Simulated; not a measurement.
## ZrB (Fm-3m): vibrational entropy S against temperature, fitted and tested on a withheld row

System: ZrB (Fm-3m), 1 Zr and 1 B in the cell. Cell as run: a = 3.438, b = 3.438, c = 3.438 Å, angles 60.0, 60.0, 60.0°, 2 atoms. From the study “ZrB (Fm-3m): from the cell to its phonons”.

Method: DFT PBEsol, scalar-relativistic, plane waves, PAW; PAW set soft_1. Settings shared by all rows: cutoff 420 eV, 16×16×16 k-mesh, 4×4×4 q-mesh, Methfessel-Paxton occupations, smearing width 0.2 eV, PAW set soft 1. The phonon runs are without spin polarisation, although the cell has an odd electron count. These are harmonic frequencies at zero temperature: anharmonic shifts, linewidths and thermal expansion are left out.

Harmonic thermodynamic functions per atom, from the density of states. Interpolated from a 4×4×4 q mesh.

Results; the value marked ? is withheld:

| temperature (K) | vibrational entropy S (J/mol-atom/K) |
| --- | --- |
| 0 | 0.00 |
| 50 | 0.81 |
| 100 | 4.36 |
| 200 | 12.84 |
| 300 | 20.28 |
| 400 | 26.37 |
| 500 | 31.40 |
| 600 | 35.64 |
| 700 | ? |
| 800 | 42.51 |
| 900 | 45.37 |
| 1000 | 47.93 |

**Question.** Choose a law, fit it, and give the withheld vibrational entropy S (temperature = 700 K).

**Law.** At high temperature the harmonic entropy is S = 3R [ln(T/θ₀) + 1] + b/T², with kθ₀ the geometric mean of ħω, so S − 3R ln T is a straight line in 1/T² (3R = 24.943 J/(mol K), T in K). Only rows from 300 K up are used. In symbols, S − 3R ln T = c0 + c1 (10⁴/T²), with vibrational entropy S in J/mol-atom/K.

**Fit.** Least squares on 7 rows: the means are 0.0399084 for 10⁴/T² and -123.644 for S − 3R ln T; the sums about the means are Sxx = 0.00797109 and Sxy = 0.187981. So c1 = Sxy/Sxx = 23.5829 and c0 = -123.644 − c1 × 0.0399084 = -124.585.

| temperature (K) | 10⁴/T² | S − 3R ln T | computed | fit | computed − fit |
| --- | --- | --- | --- | --- | --- |
| 300 | 0.11111 | -121.9917 | 20.28 | 20.307 | -0.027 |
| 400 | 0.0625 | -123.0775 | 26.37 | 26.336 | 0.034 |
| 500 | 0.04 | -123.6135 | 31.40 | 31.372 | 0.028 |
| 600 | 0.027778 | -123.9212 | 35.64 | 35.631 | 0.009 |
| 800 | 0.015625 | -124.2269 | 42.51 | 42.520 | -0.010 |
| 900 | 0.012346 | -124.3049 | 45.37 | 45.381 | -0.011 |
| 1000 | 0.01 | -124.3729 | 47.93 | 47.954 | -0.024 |

The intercept is 3R (1 − ln θ₀), so θ₀ = exp(1 − c0/3R) = 401 K, or 279 cm⁻¹.

**Prediction.** At temperature = 700 K, 10⁴/T² = 0.020408, the fit gives S − 3R ln T = -124.1037, so the law predicts 39.302 J/mol-atom/K. The computed value is 39.30 J/mol-atom/K, within one unit of its last digit of the prediction. The row lies between fitted rows, so this is an interpolation.

Cost of the run (DFPT phonons, PBEsol, ZrB, 2 atoms, k-mesh 16×16×16, cutoff 420 eV, q-mesh 4×4×4): 3.1 min of wall time on 4 threads of Arm Neoverse V2, shared host.

[Hosts, paths, dates, database ids (printed as entryN), source tags and the programs' standing remarks are cut or masked in the printed files.]
